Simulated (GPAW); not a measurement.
## Bilayer T-MgBr2: surface electronic structure

Wanted: the bands by layer, the work function or ionisation potential, and valence spectra of bilayer T-MgBr2.

Main program and level: GPAW 26.7.0; DFT, PBEsol, PAW datasets of GPAW, plane waves, scalar-relativistic.

The database entry behind the starting cell has ideal inner coordinates that were not refined, so it need not match the best structure at ambient conditions.

## (1) The structure

It takes space group P-3m1 (No. 164, trigonal). Conventional cell: a = 3.810 Å, b = 3.810 Å, c = 6.260 Å, α = 90.00°, β = 90.00°, γ = 120.00°. Nearest to Br lie 3 Mg at 2.70 Å. Nearest to Mg lie 6 Br at 2.70 Å. Farther neighbours and most contacts between anions are not listed.

Structure file:

```xyz
3
Lattice="3.8100 0.0000 0.0000 -1.9050 3.2996 0.0000 0.0000 0.0000 6.2600" Properties=species:S:1:pos:R:3 pbc="T T T"
Br    1.9050    1.0999    4.6950
Br    0.0000    2.1997    1.5650
Mg    0.0000    0.0000    0.0000
```

## (2) The crystal that the slab is cut from

The crystal itself, as given and without relaxation, is the reference for what the surface changes.

Contents of run.py:

```python
import json
import numpy as np
from ase import Atoms
from ase.parallel import paropen
from gpaw import GPAW, PW, FermiDirac, Mixer, MixerDif, setup_paths

setup_paths.insert(0, '.')
atoms = Atoms(['Br', 'Br', 'Mg'],
              cell=[[3.81, 0.0, 0.0], [-1.905, 3.299557, 0.0], [0.0, 0.0, 6.26]],
              scaled_positions=[[0.666667, 0.333333, 0.75], [0.333333, 0.666667, 0.25], [0.0, 0.0, 0.0]],
              pbc=(True, True, True))
params = dict(mode=PW(420),
              xc='PBEsol',
              kpts={'size': (6, 6, 4), 'gamma': True},
              occupations=FermiDirac(0.02),
              nbands=-4,
              maxiter=200,
              txt='gs.txt')
atoms.calc = calc = GPAW(**params)
atoms.get_potential_energy()
ef = calc.get_fermi_level()
nk, ns = len(calc.get_ibz_k_points()), calc.get_number_of_spins()
out = dict(free=atoms.get_potential_energy(force_consistent=True), ef=ef, nel=calc.get_number_of_electrons(), cell=atoms.cell[:], frac=atoms.get_scaled_positions(wrap=False),
           eig=[[calc.get_eigenvalues(k, s) for k in range(nk)] for s in range(ns)], forces=atoms.get_forces(apply_constraint=False))
with paropen('out.json', 'w') as f:
    json.dump(out, f, default=lambda a: a.tolist())
```

The run is started by

```bash
$ gpaw-setup -f PBEsol Br > setup.log
$ gpaw-setup -f PBEsol Mg > setup.log
$ OMP_NUM_THREADS=1 mpirun -n 4 gpaw python run.py > run.log
```

Numbers of over 12 decimals in the logs are rounded to 6 here.

The program printed:

```text
__  _  _
 | _ |_)|_||  |
 |__||  | ||/\| - 26.7.0

units:  Angstrom and eV
cores:  4
OpenMP: True

Versions:

Paths:

Git-hashes:

OMP_NUM_THREADS: 1

Environment variables:
  GPAW_CPUPY:          False
  GPAW_DEBUG:          False
  GPAW_MPI_BACKEND:    cgpaw
  GPAW_MPI_OPTIONS:    None
  GPAW_NO_C_EXTENSION: False
  GPAW_NO_GPU_MPI:     False
  GPAW_TRACE:          False
  GPAW_USE_GPUS:       False

Input parameters:
  mode=PW(ecut=420.0),
  kpts=MonkhorstPack(size=(6, 6, 4), gamma=True),
  maxiter=200,
  nbands=-4,
  occupations=Occupations(name='fermi-dirac', width=0.02, fixmagmom=False),
  xc=XC(name='PBEsol')

Diagonalizing LCAO Hamiltonian
Converting LCAO to pw mode

             Br

         Br

       Mg

Atoms  # Å, Bohr magnetons
|   | symbol |         x |        y |        z |    initial magnetic moments |
|---|--------|-----------|----------|----------|-----------------------------|
| 0 |     Br |  1.905002 | 1.099851 | 4.695000 | ( 0.0000,  0.0000,  0.0000) |
| 1 |     Br | -0.000002 | 2.199706 | 1.565000 | ( 0.0000,  0.0000,  0.0000) |
| 2 |     Mg |  0.000000 | 0.000000 | 0.000000 | ( 0.0000,  0.0000,  0.0000) |

Unit cell  # Å
| periodic |         x |        y |        z |  lengths |     angles |
|----------|-----------|----------|----------|----------|------------|
|      yes |  3.810000 | 0.000000 | 0.000000 | 3.810000 |  90.000000 |
|      yes | -1.905000 | 3.299557 | 0.000000 | 3.810000 |  90.000000 |
|      yes |  0.000000 | 0.000000 | 6.260000 | 6.260000 | 119.999998 |

Number of symmetries: 2
Symmetry operations  # r_c * U_cc + t_c -> r_c
|   | kind |            matrix            |
|---|------|------------------------------|
| 0 |  E   |  1, 0, 0,  0, 1, 0,  0, 0, 1 |
| 1 |  i   | -1, 0, 0,  0,-1, 0,  0, 0,-1 |

BZ-sampling:
  Number of BZ points: 144
  Number of IBZ points: 76

  Monkhorst-Pack size: [6, 6, 4]
  Monkhorst-Pack shift: [0.083333, 0.083333, 0.125]

K-points  # in reciprocal-cell coordinates
|     |                                coordinates |     weight |
|-----|--------------------------------------------|------------|
|   0 | (  0.00000000,   0.00000000,   0.00000000) | 0.00694444 |
|   1 | (  0.00000000,   0.00000000,   0.25000000) | 0.01388889 |
|   2 | (  0.00000000,   0.00000000,   0.50000000) | 0.00694444 |
|   3 | (  0.00000000,   0.16666667,  -0.25000000) | 0.01388889 |
|   4 | (  0.00000000,   0.16666667,   0.00000000) | 0.01388889 |
|   5 | (  0.00000000,   0.16666667,   0.25000000) | 0.01388889 |
|   6 | (  0.00000000,   0.16666667,   0.50000000) | 0.01388889 |
|   7 | (  0.00000000,   0.33333333,  -0.25000000) | 0.01388889 |
|   8 | (  0.00000000,   0.33333333,   0.00000000) | 0.01388889 |
|   9 | (  0.00000000,   0.33333333,   0.25000000) | 0.01388889 |
| ... |                                            |            |
|  75 | (  0.50000000,   0.50000000,   0.50000000) | 0.00694444 |

Plane wave coefficients: 1574
Cutoff: 420.0 eV

Spin-components: 1 (collinear spins)
Bands:           16
Projectors:      15
Spin-degeneracy: 2
Datatype:        complex128

  Storage: CPU
  Wave functions: 29_592_576 bytes (7_398_144 per core)
  Projectors: 40_689_792 bytes (10_172_448 per core)

Parallelization:
  kpt:    4
  domain: 1
  band:   1

Density:
  Valence electrons: 24.0
  Components: 1
  Grid points: [20 20 30]
  Charge: 0.0  # |e|

Potential:
  Grid points: [20 20 30]

species:
  Br:
    name:    Bromine
    Z:       35.0
    valence: 7
    core:    28
    charge:  0.0  # [|e|]
    compensation charges:
      type: gauss
      rc: 0.35  # [Å]
      lmax: 2
    cutoffs:
      filter: 1.98  # [Å]
      core: 2.38  # [Å]
    projectors
    | kind |    occ | energy [eV] | rcut [Å] |
    |------|--------|-------------|----------|
    |   4s |  2.000 |     -20.120 |    1.111 |
    |   4p |  5.000 |      -7.856 |    1.111 |
    |    s |        |       7.091 |    1.111 |
    |    p |        |      19.355 |    1.111 |
    |    d |        |       0.000 |    1.111 |

    Using partial waves for Br as LCAO basis

  Mg:
    name:    Magnesium
    Z:       12.0
    valence: 10
    core:    2
    charge:  0.0  # [|e|]
    compensation charges:
      type: gauss
      rc: 0.33  # [Å]
      lmax: 2
    cutoffs:
      filter: 1.86  # [Å]
      core: 0.54  # [Å]
    projectors
    | kind |    occ | energy [eV] | rcut [Å] |
    |------|--------|-------------|----------|
    |   2s |  2.000 |     -79.588 |    1.090 |
    |   3s |  2.000 |      -4.679 |    1.090 |
    |   2p |  6.000 |     -46.550 |    1.085 |
    |   3p |  0.000 |      -1.306 |    1.085 |
    |    d |        |       0.000 |    1.037 |

    Using partial waves for Mg as LCAO basis

Reference energy: -147148.398459  # eV

eigensolver:
  PPCG
  Converge bands: occupied
  niter=2

density mixing:
  MSR1-Mixer
  Pratt-step length: 0.05
  Maximum mixing coefficient: 0.75
  Old densities: 10
  SVD Regularization: 0.005
  Good broyden scale: 1.0
  Trust region scale: 1.0
  Backstep threshold: 4.0
  History deletion threshold: 6.0
  Fourier metric: weight=20.0, sigma=0.015

occupation numbers:
  Fermi-Dirac:
    width: 0.0200  # eV

poisson solver:
  ecut: 3360.0  # eV

xc functional:
  name: PBEsol with 2 nearest neighbor stencil

Initialization done in: 2.089 s

convergence criteria:
- Maximum [total energy] change in last 3 cyles: 0.0005 eV / valence electron
- Maximum integral of absolute [dens]ity change: 0.0001 electrons / valence electron
- Maximum integral of absolute [eigenst]ate change: 4e-08 eV^2 / valence electron
maximum number of iterations: 200

SCF iterations
|iter     |     time |      energy | eigst |  dens |
|---------|----------|-------------|-------|-------|
|iter:   1|       0s |  -10.103567 | -0.37 |       |
|iter:   2|       0s |  -10.072753 | -2.40 | -1.35 |
|iter:   3|       1s |   -9.947523 | -1.80 | -1.38 |
|iter:   4|       1s |   -9.943439 | -2.34 | -1.93 |
|iter:   5|       2s |   -9.941585c| -3.36 | -2.28 |
|iter:   6|       2s |   -9.941746c| -4.31 | -2.63 |
|iter:   7|       3s |   -9.941750c| -5.96 | -3.53 |
|iter:   8|       3s |   -9.941750c| -7.09 | -4.10c|
|iter:   9|       4s |   -9.941750c| -7.55c| -4.68c|

Converged in 9 steps
SCF loop duration: 4.317 s (0.480 s/step)
Energy contributions relative to reference atoms: (reference = -147148.398459)

Energy contributions:
  Kinetic:          10.445102
  Coulomb:          -9.752153
  Zero:             -0.111272
  External:          0.000000
  Xc:              -10.523426
  Entropy:          -0.000000
  Spinorbit:         0.000000
  ----------------------------
  Free energy:      -9.941750
  Extrapolated:     -9.941750

dipole moment: (-2.733770, -4.735028, -8.983411)  # |e|*Ang

Fermi level: 3.284
Eigenvalues  # (at kpt = [0.000, 0.000, 0.000])
| band index |      eig [eV] | occ [0-2] |
|------------|---------------|-----------|
|          0 |       -72.898 |     2.000 |
|        ... |               |           |
|          4 |       -12.571 |     2.000 |
|          5 |       -11.924 |     2.000 |
|          6 |        -2.295 |     2.000 |
|          7 |         0.819 |     2.000 |
|          8 |         0.819 |     2.000 |
|          9 |         1.209 |     2.000 |
|         10 |         1.209 |     2.000 |
|         11 |         1.261 |     2.000 |
|         12 |         5.391 |     0.000 |
|         13 |         7.132 |     0.000 |
|         14 |        10.222 |     0.000 |
|         15 |        10.222 |     0.000 |

Gap: 4.129 eV
Transition (v -> c):
  (s=0, k=0, n=11, [0.00, 0.00, 0.00]) -> (s=0, k=0, n=12, [0.00, 0.00, 0.00])
No difference between direct/indirect transitions

Forces  # eV/Ang
|        x |        y |        z |
|----------|----------|----------|
| -0.00000 |  0.00000 |  0.39756 |  # Br   0
|  0.00000 | -0.00000 | -0.39756 |  # Br   1
|  0.00000 |  0.00000 |  0.00000 |  # Mg   2

Force computation time: 0.051  # s
```

Run time: 8.9 s. Hardware: 4 MPI ranks of AMD EPYC 7R43, shared host; 34 s of CPU time.

This step gave:

```yaml
free_energy: -9.942 eV
fermi_energy: 3.284 eV
gap_on_the_k_mesh: 4.129 eV
```

At this level the gap is 4.13 eV on the k-mesh of the self-consistent run, which can miss the band edges.

(Part 1 of 4 ends here.)

[Logs are printed without paths, hosts, clocks, repeated set-up lines and the standing remarks that a program may print on its own settings, such as how far it seeks lower states.]

[Hosts, paths, dates, database ids (printed as entryN), source tags and the programs' standing remarks are cut or masked in the printed files.]

[Maps of the electrostatic potential energy from the unnamed code leave out the sawtooth potential of an applied field or a dipole correction, so their vacuum need not be flat; work functions include it.]
